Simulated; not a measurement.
## The substitutional impurity Si_Sn in SnO2 (P4_2/mnm) at charge −1

Aim: the structure, spin and electronic states of Si_Sn in SnO2 (P4_2/mnm) with charge −1. The model is a cell of 72 host atoms with 1 Sn taken out and 1 Si put in.

Calculated with an electronic-structure code; plane-wave PAW DFT, r2SCAN; relaxation and single points of a defect supercell at fixed charge in a uniform background.

## (1) Set-up

The cell holds 72 atoms: 23 Sn, 48 O and 1 Si. Its edges and angles: a = 9.516 Å, b = 9.516 Å, c = 9.602 Å, α = 90.0°, β = 90.0°, γ = 90.0°. It derives from SnO2 (space group P4_2/mnm). Nearest the centre at fractional (0.500, 0.500, 0.667): Si68 at 0.00 Å, O71 at 2.06 Å, O18 at 2.06 Å, O28 at 2.07 Å, O45 at 2.07 Å, O34 at 2.07 Å, O51 at 2.07 Å, Sn62 at 3.20 Å. The cell carries charge −1.

Structure file:

```xyz
72
Lattice="9.5155 0.0000 0.0000 0.0000 9.5155 0.0000 0.0000 0.0000 9.6020" Properties=species:S:1:pos:R:3 pbc="T T T"
Sn    2.3789    2.3789    1.6003
Sn    0.0000    0.0000    0.0000
O     0.9233    3.8345    1.6003
O     3.8345    0.9233    1.6003
O     1.4556    1.4556    0.0000
O     3.3022    3.3022    0.0000
Sn    2.3789    2.3789    4.8010
Sn    0.0000    0.0000    3.2007
O     0.9233    3.8345    4.8010
O     3.8345    0.9233    4.8010
O     1.4556    1.4556    3.2007
O     3.3022    3.3022    3.2007
Sn    2.3789    2.3789    8.0017
Sn    0.0000    0.0000    6.4014
O     0.9233    3.8345    8.0017
O     3.8345    0.9233    8.0017
O     1.4556    1.4556    6.4014
O     3.3022    3.3022    6.4014
Sn    2.3789    7.1366    1.6003
Sn    0.0000    4.7578    0.0000
O     0.9233    8.5922    1.6003
O     3.8345    5.6810    1.6003
O     1.4556    6.2134    0.0000
O     3.3022    8.0599    0.0000
Sn    2.3789    7.1366    4.8010
Sn    0.0000    4.7578    3.2007
O     0.9233    8.5922    4.8010
O     3.8345    5.6810    4.8010
O     1.4556    6.2134    3.2007
O     3.3022    8.0599    3.2007
Sn    2.3789    7.1366    8.0017
Sn    0.0000    4.7578    6.4014
O     0.9233    8.5922    8.0017
O     3.8345    5.6810    8.0017
O     1.4556    6.2134    6.4014
O     3.3022    8.0599    6.4014
Sn    7.1366    2.3789    1.6003
Sn    4.7578    0.0000    0.0000
O     5.6810    3.8345    1.6003
O     8.5922    0.9233    1.6003
O     6.2134    1.4556    0.0000
O     8.0599    3.3022    0.0000
Sn    7.1366    2.3789    4.8010
Sn    4.7578    0.0000    3.2007
O     5.6810    3.8345    4.8010
O     8.5922    0.9233    4.8010
O     6.2134    1.4556    3.2007
O     8.0599    3.3022    3.2007
Sn    7.1366    2.3789    8.0017
Sn    4.7578    0.0000    6.4014
O     5.6810    3.8345    8.0017
O     8.5922    0.9233    8.0017
O     6.2134    1.4556    6.4014
O     8.0599    3.3022    6.4014
Sn    7.1366    7.1366    1.6003
Sn    4.7578    4.7578    0.0000
O     5.6810    8.5922    1.6003
O     8.5922    5.6810    1.6003
O     6.2134    6.2134    0.0000
O     8.0599    8.0599    0.0000
Sn    7.1366    7.1366    4.8010
Sn    4.7578    4.7578    3.2007
O     5.6810    8.5922    4.8010
O     8.5922    5.6810    4.8010
O     6.2134    6.2134    3.2007
O     8.0599    8.0599    3.2007
Sn    7.1366    7.1366    8.0017
Si    4.7578    4.7578    6.4014
O     5.6810    8.5922    8.0017
O     8.5922    5.6810    8.0017
O     6.2134    6.2134    6.4014
O     8.0599    8.0599    6.4014
```

Screening for the image-charge correction: ε∞ = (4.60, 4.60, 4.91), ε0 = (13.48, 13.48, 10.42), from a response run on this crystal (DFPT, PBEsol) at that run's own cell.

The cell's shortest repeat is 9.5 Å.

Spin is on, and the cell's moment is fixed at 1 μB.

## (2) Relaxation, r2SCAN

Each atom starts 0.05 Å or so off its site in a random direction: a symmetric start keeps its symmetry, and would miss off-centre moves and Jahn–Teller distortions. Forces are taken at one point at (¼, ¼, ¼). The cell holds 1 electron more than the neutral one, with a uniform background that keeps it neutral on the whole. The electron count is odd, so at least one spin is unpaired; this run locks the moment at 1 μB.

Input file qm1_M1.relax/input.yaml:

```yaml
crystal:
  lattice:
    - [4.75775154, 0.0, 0.0]
    - [0.0, 4.75775154, 0.0]
    - [0.0, 0.0, 3.20068146]
  atoms:
    - { symbol: Sn, position: [0.5, 0.5, 0.5] }
    - { symbol: Sn, position: [0.0, 0.0, 0.0] }
    - { symbol: O, position: [0.19405723, 0.80594277, 0.5] }
    - { symbol: O, position: [0.80594277, 0.19405723, 0.5] }
    - { symbol: O, position: [0.30594277, 0.30594277, 0.0] }
    - { symbol: O, position: [0.69405723, 0.69405723, 0.0] }
  supercell: [2, 2, 3]
  defects: [{ substitution: { at: 67, symbol: Si } }]
total_charge: -1
basis:
  ecutwfc: 500
  xc_grid: 2
hamiltonian:
  xc: r2scan
  pseudopotentials: { kind: paw, paw: { folder: soft_1 } }
kpoints:
  mp_grid: { grid: [1, 1, 1], shift: [0.25, 0.25, 0.25] }
magnetization:
  spin_polarized: true
  initial_magnetization: 1
  spin_locking: { lock_magnetization: hard }
scf:
  occupations: { method: fixed }
  max_iter: 100
output:
  forces: true
  charged_corrections: { epsilon: [4.6, 4.6, 4.91], static_epsilon: [13.48, 13.48, 10.42] }
relax:
  f_tol: 0.02
  max_steps: 80
  random_displacement: { amplitude: 0.05, seed: 875 }
checkpoint:
  write: "../qm1_M1.relax.run"
  compress: false
  write_wavefunctions: true
  write_every: 100000
```

Started as:

```sh
dft run input.yaml --threads 4 --pin off --max-ram 15073MiB --backend cpu --events-out ev --progress --plain --runs-dir out
```

Numbers of over 12 decimals in the logs are rounded to 6 here.

The program printed:

```text
[... repeated set-up lines and file paths are left out, and long positions are rounded to six places ...]
Warning: This run holds its total moment fixed (magnetization.spin_locking.lock_magnetization: hard) and mixes its density by anderson or broyden (scf.mixing.algorithm, typed or taken by auto). [...]
Engine: dft, aarch64-unknown-linux-gnu
Pseudopotentials: kind: paw
Pseudopotential: Sn, paw, valence charge 14, recommended cutoff 500 eV (meta_gga), soft_1/Sn.paw
Pseudopotential: O, paw, valence charge 6, recommended cutoff 500 eV (meta_gga), soft_1/O.paw
Pseudopotential: Si, paw, valence charge 4, recommended cutoff 500 eV (meta_gga), soft_1/Si.paw
Functional definition: r2SCAN
  parameter k0 = 0.174
  parameter k1 = 0.065
  parameter a1 = 4.9479
  exchange = r2scan_x(k0 = k0, k1 = k1, a1 = a1)
  correlation = r2scan_c
Crystal: 72 atoms, lattice volume = 869.415 Å³
Basis set: ecut = 500 eV, 22119 PW (Γ), exchange–correlation on 144×144×144 points (8 copies of the dense FFT grid, shifted against one another)
Bands: 380, of which v1, the nominal top of the filled ones, is band 308 counted from 1 (307 counted from 0)
Symmetry: 1 space group operations
k-points: 1
Non-local potential: Sn, projectors of the file, l = 0: 2, l = 1: 2, l = 2: 2, l = 3: 1
Non-local potential: O, projectors of the file, l = 0: 2, l = 1: 2, l = 2: 1
Non-local potential: Si, projectors of the file, l = 0: 2, l = 1: 2, l = 2: 1
PAW form: soft (Blöchl's): semilocal exchange-correlation on the pseudo side does not see the compensation charge
PAW frozen core: Sn, regenerated for the run's functional (the file was generated under x = pbe(κ = 0.804, μ = 0.219515), c = pbe(β = 0.066725))
PAW frozen core: O, regenerated for the run's functional (the file was generated under x = pbe(κ = 0.804, μ = 0.219515), c = pbe(β = 0.066725))
PAW frozen core: Si, regenerated for the run's functional (the file was generated under x = pbe(κ = 0.804, μ = 0.219515), c = pbe(β = 0.066725))
PAW one-centre angular grid: Sn, 590 points (default); XC on 160 Gauss nodes
PAW one-centre angular grid: O, 302 points (default); XC on 160 Gauss nodes
PAW one-centre angular grid: Si, 302 points (default); XC on 160 Gauss nodes
Initial density: superposition of atomic densities (chi_scale 0.1, normalization cell, long waves kept (reshape's long-wave potential 0.21 eV rms))
Starting moments: Σ|m| = 1 μB on 72 of 72 sites
Initial wavefunctions: pseudopotential atomic-orbital guess
Functional: x = r2scan, c = r2scan; τ floored in thin density (d = 2e-4 eV/Å³)
SCF iter   1: F=—  HF=-166820.825460 eV  |F-HF|=—  |Δ(HF+E_count)|=         —  Δρ=4.10e-2 (↑4.00e-2 ↓4.10e-2)  dr2=4.92e1  dr2_τ=1.53e0  dr2_m=4.82e-3  M=1.000 μB ∫|m|=1.014 μB  β_m=1.20  ethr=3.10e-3  ⟨swp⟩=4.0  Hψ=2429  notcnv=0  defer=140
preconditioner: auto → Resta (q_TF=auto, 2.575 Å⁻¹)  ε∞=3.2  [insulator: Δε(μ)=1.495 eV  Ē_g=20.991 eV  n_scr=250 (ndim 8)  ℏωp=31.2 eV  f_vac=0.000  ε∞_Penn≈3.2]
spin=Collinear: Resta preconditioning applied to the charge; magnetization (m = ρ↑ − ρ↓) channel mixes plain (no charge-response kernel on spin).
SCF iter   2: F=—  HF=-166817.125727 eV  |F-HF|=—  |Δ(HF+E_count)|=    3.70e0  Δρ=2.64e-2 (↑2.64e-2 ↓2.63e-2)  dr2=1.84e1  dr2_τ=1.26e-1  dr2_m=1.62e-4  M=1.000 μB ∫|m|=1.060 μB  β_m=1.20  ethr=3.10e-3  ⟨swp⟩=3.0  Hψ=1330  notcnv=0  defer=137  κ⁻¹=1.0e0(r=1)
SCF iter   3: F=—  HF=-166817.364340 eV  |F-HF|=—  |Δ(HF+E_count)|=   2.39e-1  Δρ=1.34e-2 (↑1.33e-2 ↓1.34e-2)  dr2=3.08e0  dr2_τ=4.50e-2  dr2_m=3.20e-4  M=1.000 μB ∫|m|=1.074 μB  β_m=1.20  ethr=2.99e-3  ⟨swp⟩=3.0  Hψ=1336  notcnv=0  defer=138  κ⁻¹=8.3e-2(r=2)
SCF iter   4: F=—  HF=-166817.712043 eV  |F-HF|=—  |Δ(HF+E_count)|=   3.48e-1  Δρ=6.76e-3 (↑6.73e-3 ↓6.76e-3)  dr2=6.62e-1  dr2_τ=1.68e-2  dr2_m=4.64e-5  M=1.000 μB ∫|m|=1.084 μB  β_m=1.20  ethr=5.02e-4  ⟨swp⟩=3.0  Hψ=1177  notcnv=0  defer=141  κ⁻¹=1.2e-2(r=3)
SCF iter   5: F=—  HF=-166817.824518 eV  |F-HF|=—  |Δ(HF+E_count)|=   1.12e-1  Δρ=1.21e-3 (↑1.21e-3 ↓1.17e-3)  dr2=3.94e-2  dr2_τ=5.86e-4  dr2_m=1.59e-4  M=1.000 μB ∫|m|=1.081 μB  β_m=1.20  ethr=1.08e-4  ⟨swp⟩=2.5  Hψ=917  notcnv=0  defer=141  κ⁻¹=4.5e-4(r=4)
SCF iter   6: F=—  HF=-166817.836468 eV  |F-HF|=—  |Δ(HF+E_count)|=   1.19e-2  Δρ=7.90e-4 (↑7.59e-4 ↓7.90e-4)  dr2=1.09e-2  dr2_τ=3.09e-4  dr2_m=6.71e-5  M=1.000 μB ∫|m|=1.079 μB  β_m=1.20  ethr=6.41e-6  ⟨swp⟩=3.0  Hψ=1006  notcnv=0  defer=141  κ⁻¹=1.4e-4(r=5)
SCF iter   7: F=—  HF=-166817.840401 eV  |F-HF|=—  |Δ(HF+E_count)|=   3.93e-3  Δρ=2.79e-4 (↑2.79e-4 ↓2.69e-4)  dr2=1.31e-3  dr2_τ=3.54e-5  dr2_m=9.59e-6  M=1.000 μB ∫|m|=1.077 μB  β_m=1.20  ethr=1.77e-6  ⟨swp⟩=3.0  Hψ=1127  notcnv=0  defer=141  κ⁻¹=2.9e-5(r=6)
SCF iter   8: F=—  HF=-166817.841944 eV  |F-HF|=—  |Δ(HF+E_count)|=   1.54e-3  Δρ=1.41e-4 (↑1.34e-4 ↓1.41e-4)  dr2=4.26e-4  dr2_τ=9.30e-6  dr2_m=1.89e-6  M=1.000 μB ∫|m|=1.078 μB  β_m=1.20  ethr=2.13e-7  ⟨swp⟩=2.0  Hψ=1145  notcnv=0  defer=140  κ⁻¹=8.2e-6(r=7)
SCF iter   9: F=—  HF=-166817.841968 eV  |F-HF|=—  |Δ(HF+E_count)|=   2.35e-5  Δρ=2.92e-5 (↑2.92e-5 ↓2.79e-5)  dr2=2.03e-5  dr2_τ=3.47e-7  dr2_m=3.33e-7  M=1.000 μB ∫|m|=1.078 μB  β_m=1.20  ethr=6.92e-8  ⟨swp⟩=2.5  Hψ=1119  notcnv=0  defer=140  κ⁻¹=1.3e-6(r=8)
SCF iter  10: F=—  HF=-166817.841980 eV  |F-HF|=—  |Δ(HF+E_count)|=   1.19e-5  Δρ=1.62e-5 (↑1.59e-5 ↓1.62e-5)  dr2=4.44e-6  dr2_τ=1.22e-7  dr2_m=6.66e-8  M=1.000 μB ∫|m|=1.078 μB  β_m=1.20  ethr=1.63e-9  ⟨swp⟩=4.0  Hψ=2137  notcnv=0  κ⁻¹=3.3e-7(r=8)
SCF iter  11: F=-166817.841982 eV  HF=-166817.841981 eV  |F-HF|=5.63e-7  |Δ(HF+E_count)|=   1.52e-6  Δρ=9.66e-6 (↑9.66e-6 ↓9.49e-6)  dr2=1.47e-6  dr2_τ=5.13e-8  dr2_m=4.98e-9  M=1.000 μB ∫|m|=1.078 μB  ethr=7.22e-10  ⟨swp⟩=3.0  Hψ=1636  notcnv=0
SCF 1 converged in 11 iterations: F = -166817.841982 eV  dr2 = 1.47e-6
  greatest PAW one-centre occupation: 0.996 electrons in one spin orbital (limit 2), on the Sn atom at site 25 (counted from 0), in its partial waves of l = 2
relax step   1: F+E_penalty+E_count = -166817.84198178 eV  Δ(F+E_penalty+E_count) = +0.000e0 eV  max|allowed force component| = 2.647e0 eV/Å  Δτ_max = 0.0000 Å  (11 SCF iters, dr2 threshold 1.00e-5 eV, accepted)
[... the SCF cycles and remarks between the steps are left out from here to the last step ...]
relax step   2: F+E_penalty+E_count = -166820.49112059 eV  Δ(F+E_penalty+E_count) = -2.649e0 eV  max|allowed force component| = 1.304e0 eV/Å  Δτ_max = 0.1685 Å  (7 SCF iters, dr2 threshold 1.00e-4 eV, accepted)
[...]
SCF iter   2: F=—  HF=-166821.248439 eV  |F-HF|=—  |Δ(HF+E_count)|=   2.68e-4  Δρ=1.08e-4 (↑1.08e-4 ↓1.08e-4)  dr2=1.96e-4  dr2_τ=3.25e-6  dr2_m=5.67e-9  M=1.000 μB ∫|m|=1.076 μB  β_m=1.20  ethr=6.64e-8  ⟨swp⟩=2.0  Hψ=1333  notcnv=0  defer=140  κ⁻¹=1.0e0(r=1)
SCF iter   3: F=—  HF=-166821.248441 eV  |F-HF|=—  |Δ(HF+E_count)|=   1.87e-6  Δρ=5.86e-5 (↑5.85e-5 ↓5.86e-5)  dr2=5.84e-5  dr2_τ=1.20e-6  dr2_m=2.78e-9  M=1.000 μB ∫|m|=1.076 μB  β_m=1.20  ethr=3.18e-8  ⟨swp⟩=2.0  Hψ=1134  notcnv=0  defer=137  κ⁻¹=3.7e-2(r=2)
SCF iter   4: F=—  HF=-166821.249525 eV  |F-HF|=—  |Δ(HF+E_count)|=   1.08e-3  Δρ=1.80e-5 (↑1.80e-5 ↓1.80e-5)  dr2=8.02e-6  dr2_τ=9.86e-8  dr2_m=5.78e-10  M=1.000 μB ∫|m|=1.076 μB  β_m=1.20  ethr=9.50e-9  ⟨swp⟩=2.0  Hψ=1230  notcnv=0  defer=137  κ⁻¹=9.8e-4(r=3)
SCF iter   5: F=—  HF=-166821.249527 eV  |F-HF|=—  |Δ(HF+E_count)|=   2.24e-6  Δρ=7.80e-6 (↑7.80e-6 ↓7.66e-6)  dr2=1.52e-6  dr2_τ=1.75e-8  dr2_m=1.30e-9  M=1.000 μB ∫|m|=1.076 μB  β_m=1.20  ethr=1.30e-9  ⟨swp⟩=2.0  Hψ=983  notcnv=0  defer=137  κ⁻¹=2.7e-4(r=4)
SCF iter   6: F=—  HF=-166821.249528 eV  |F-HF|=—  |Δ(HF+E_count)|=   5.70e-8  Δρ=2.00e-6 (↑2.00e-6 ↓1.97e-6)  dr2=7.55e-8  dr2_τ=1.93e-9  dr2_m=9.14e-10  M=1.000 μB ∫|m|=1.076 μB  β_m=1.20  ethr=1.63e-11  ⟨swp⟩=3.0  Hψ=2889  notcnv=0  κ⁻¹=6.7e-5(r=5)
SCF iter   7: F=-166821.249528 eV  HF=-166821.249528 eV  |F-HF|=5.09e-8  |Δ(HF+E_count)|=   5.79e-8  Δρ=1.33e-6 (↑1.32e-6 ↓1.33e-6)  dr2=2.52e-8  dr2_τ=7.76e-10  dr2_m=7.14e-11  M=1.000 μB ∫|m|=1.076 μB  ethr=1.23e-11  ⟨swp⟩=3.0  Hψ=1990  notcnv=0
SCF 6 converged in 7 iterations: F = -166821.249528 eV  dr2 = 2.52e-8
relax step   6: F+E_penalty+E_count = -166821.24952764 eV  Δ(F+E_penalty+E_count) = -3.147e-4 eV  max|allowed force component| = 5.174e-3 eV/Å  Δτ_max = 0.0043 Å  (7 SCF iters, accepted)
NSCF: frozen V_eff on 1 k-points
the band table was solved once a step of the walk had ended and its energy, with any forces and stress, was formed, with the checks that follow a solve (3328 applications of the Hamiltonian). They found nothing against the state; [...]
iter 1 solved again at ethr=4.11e-12 eV; its pass at ethr=3.10e-3 eV (dr2=2.53e-8 eV) is discarded
SCF iter   1: F=—  HF=-166821.249528 eV  |F-HF|=—  |Δ(HF+E_count)|=         —  Δρ=1.33e-6 (↑1.32e-6 ↓1.33e-6)  dr2=2.52e-8  dr2_τ=7.76e-10  dr2_m=7.14e-11  M=1.000 μB ∫|m|=1.076 μB  β_m=1.20  ethr=4.11e-12  ⟨swp⟩=1.0  Hψ=2108  notcnv=0
SCF iter   2: F=-166821.249528 eV  HF=-166821.249528 eV  |F-HF|=2.90e-8  |Δ(HF+E_count)|=   2.59e-8  Δρ=1.00e-6 (↑1.00e-6 ↓1.00e-6)  dr2=1.56e-8  dr2_τ=4.24e-10  dr2_m=2.46e-12  M=1.000 μB ∫|m|=1.076 μB  ethr=4.10e-12  ⟨swp⟩=2.0  Hψ=1383  notcnv=0
SCF 7 converged in 2 iterations: F = -166821.249528 eV  dr2 = 1.56e-8
NSCF: frozen V_eff on 1 k-points
the band table was solved once a step of the walk had ended and its energy, with any forces and stress, was formed, with the checks that follow a solve (2416 applications of the Hamiltonian). They found nothing against the state; [...]
SCF converged after 2 iterations
Stability not checked: this state was not tested for a lower state beside it, because the mixer in use, unlike msr1, does not test its closes by its own steps (another_mixer; see scf.mixing.algorithm and scf.lower_state_search)
Magnetization: 1.0000 μB (308.0000 up, 307.0000 down)
Absolute magnetization: 1.0575 μB (∫|ρ↑−ρ↓|, with the PAW one-centre terms)
Spin contamination: 0.0002 ħ² per cell (⟨S²⟩ above its minimum at these occupations)
Per-site moments (μB) at R_I (Å): [(0.00879405, 0.849797), (0.00803782, 0.853833), (0.00691375, 0.849827), [... 69 left out ...]
Free energy (F): -166821.249528 eV
Harris-Foulkes:  -166821.249528 eV  (|F-HF|=2.90e-8)
Internal energy: -166821.249528 eV  (E = F + TS)
E sigma→0 (E₀):  -166821.249528 eV
Fermi energy:    11.469491 (↑ 11.469491, ↓ 8.744082) eV
--- Per-component energies (eV) ---
  E_band       = -1937.119416
  E_kinetic    = 12134.373276
  E_local      = -37664.182218  (includes V_loc(G=0)·N_el)
  E_nonlocal   = 5845.944340
  E_hartree    = 17104.291569
  E_xc         = -6103.133799
  E_vxc        = -6894.111527  (∫ρ·V_xc dr)
  E_paw        = -109633.211039  (= ΣΔE_a)
  E_vpaw       = -10000.140661  (= ΣTr[D̂ρ^β])
  E_aug_tail   = 0.014666  (compensation charges beyond the density's cutoff)
  E_vtau       = 432.400242  (kinetic-family band-sum trace: ∫τ·v_τ [+ j·A + Jᵃ·Aᵃ] dr)
  E_ewald      = -48520.649102
  E_core_change = 15.302780  (= ΣΔE_core)
  E_smearing   = -0.000000  (= −TS)
  E_closure    = -0.000000  (closes the sum)
  E_deformation_potential = -17.438713  (in the stress; not in F)
  Σ components = -166821.249528   (vs F -166821.249528, Δ=0.00e0)
--- Forces (eV/Å), atoms counted from 1 ---
  atom   1  Sn    -0.00264053    -0.00200603     0.00016262
  atom   2  Sn     0.00013477    -0.00051312     0.00002375
  [... 15 atoms left out ...]
  atom  18  O      0.00217001     0.00293089    -0.00058342
  [... 9 atoms left out ...]
  atom  28  O      0.00314465    -0.00290120    -0.00170335
  [... 5 atoms left out ...]
  atom  34  O      0.00217744    -0.00340826    -0.00149707
  [... 10 atoms left out ...]
  atom  45  O     -0.00283739     0.00429946    -0.00060910
  [... 5 atoms left out ...]
  atom  51  O     -0.00287507     0.00344113     0.00128705
  [... 1 atom left out ...]
  atom  53  O     -0.00313390     0.00339897     0.00232481
  [... 2 atoms left out ...]
  atom  56  Sn     0.00029793    -0.00013178    -0.00181264
  [... 5 atoms left out ...]
  atom  62  Sn    -0.00075366     0.00100159     0.00252480
  [... 5 atoms left out ...]
  atom  68  Si     0.00027838     0.00064032     0.00037724
  [... 2 atoms left out ...]
  atom  71  O     -0.00305250    -0.00294012     0.00014563
  [... 1 atom left out ...]
  max |Σ_I F_I| component: 1.62e-3 eV/Å
--- Charged-cell corrections in eV (Makov–Payne, q = -1.000 e, ε = [13.480, 13.480, 10.420]) ---
  F (periodic)     = -166821.249528  (uncorrected; the corrections below are reported, never added to it)
  E_corr1          = +0.171879  (monopole, q²α_M/2ε̄L, of the cell on which ε is isotropic)
  F Makov-Payne    = -166821.077648  (F + E_corr1; no measured alignment; for a localised charge, not one spread in a band: unchecked)
  no potential alignment in this run, which stands beside a crystal: run the host's input off dft write-host-input, and read the two finished runs by dft place-levels (neither reads a slab, a wire or a sheet, whose cell leaves a vacuum)
--- Band table (eV) ---
  k-point 0 ↑: bands = ["-12.9284", "-12.9187", "-12.8577", "-12.8569", [... 372 left out ...] "20.6227", "20.6418", "20.6970", "20.8233"]
  k-point 0 ↓: bands = ["-12.9181", "-12.9068", "-12.8452", "-12.8445", [... 372 left out ...] "20.6635", "20.6816", "20.7387", "20.8586"]
--- Relaxed structure (6 steps of the walk, 6 accepted, 0 SCFs on fresh bases) ---
  F+E_penalty+E_count = -166821.24952764 eV   max|allowed force component| = 5.174e-3 eV/Å
  atoms:
    - { symbol: Sn, position: [0.249217, 0.248158, 0.167239] }
    - { symbol: Sn, position: [0.000503, -0.000534, -0.000970] }
    [... 15 atoms left out ...]
    - { symbol: O, position: [0.361108, 0.360048, 0.667346] }
    [... 9 atoms left out ...]
    - { symbol: O, position: [0.410431, 0.589423, 0.521715] }
    [... 5 atoms left out ...]
    - { symbol: O, position: [0.410519, 0.589527, 0.812836] }
    [... 10 atoms left out ...]
    - { symbol: O, position: [0.590477, 0.409355, 0.521698] }
    [... 5 atoms left out ...]
    - { symbol: O, position: [0.590553, 0.409461, 0.812802] }
    [... 1 atom left out ...]
    - { symbol: O, position: [0.655103, 0.149035, 0.667088] }
    [... 2 atoms left out ...]
    - { symbol: Sn, position: [0.500492, 0.499456, -0.005899] }
    [... 5 atoms left out ...]
    - { symbol: Sn, position: [0.500506, 0.499422, 0.340417] }
    [... 5 atoms left out ...]
    - { symbol: Si, position: [0.500493, 0.499434, 0.667254] }
    [... 2 atoms left out ...]
    - { symbol: O, position: [0.639894, 0.638833, 0.667170] }
    [... 1 atom left out ...]
```

The job ended after 5.4 min (4 threads of Arm Neoverse V2, shared host; peak memory 4.8 GiB; 21 min of CPU time).

Relaxation path:

```
step  energy less that of the first step (eV)  largest force component (eV/Å)
   1                                   0.0000                          2.6471
   2                                  -2.6491                          1.3035
   3                                  -3.3747                          0.3138
   4                                  -3.4024                          0.1365
   5                                  -3.4072                          0.0321
   6                                  -3.4075                          0.0052
```

The atoms that moved most (Å, from the sites as typed, ahead of the random displacement, the mean shift of all atoms taken out):

```
atom      dx      dy      dz  length
 O28   0.066  -0.067   0.203   0.224
 O51  -0.066   0.067  -0.203   0.224
 O45  -0.067   0.066   0.203   0.223
 O34   0.067  -0.066  -0.202   0.223
 O71  -0.129  -0.129  -0.001   0.183
 O18   0.129   0.129   0.001   0.183
Sn13   0.053   0.053  -0.023   0.079
Sn61  -0.053  -0.053   0.023   0.079
```

The largest force component ends at 0.0052 eV/Å, within the tolerance of 0.02 eV/Å. The energy fell by 3.41 eV, counted from the randomly displaced start.

Neighbours of Si68 at the end:

```
atom  distance (Å)
 O51         1.849
 O28         1.849
 O45         1.850
 O34         1.850
 O18         1.876
 O71         1.876
Sn62         3.138
Sn56         3.138
```

(Continued in part 2 of 2.)

[Logs are printed without paths, hosts, clocks, repeated set-up lines and the standing remarks that a program may print on its own settings, such as how far it seeks lower states.]

[Hosts, paths, dates, database ids (printed as entryN), source tags and the programs' standing remarks are cut or masked in the printed files.]

[A defect's name tells the site on which it was built; relaxed atoms can leave that site.]

[For some hosts the program warned that the k-mesh of the response run may be too coarse for force constants and the static dielectric constant; such warnings are not shown here.]
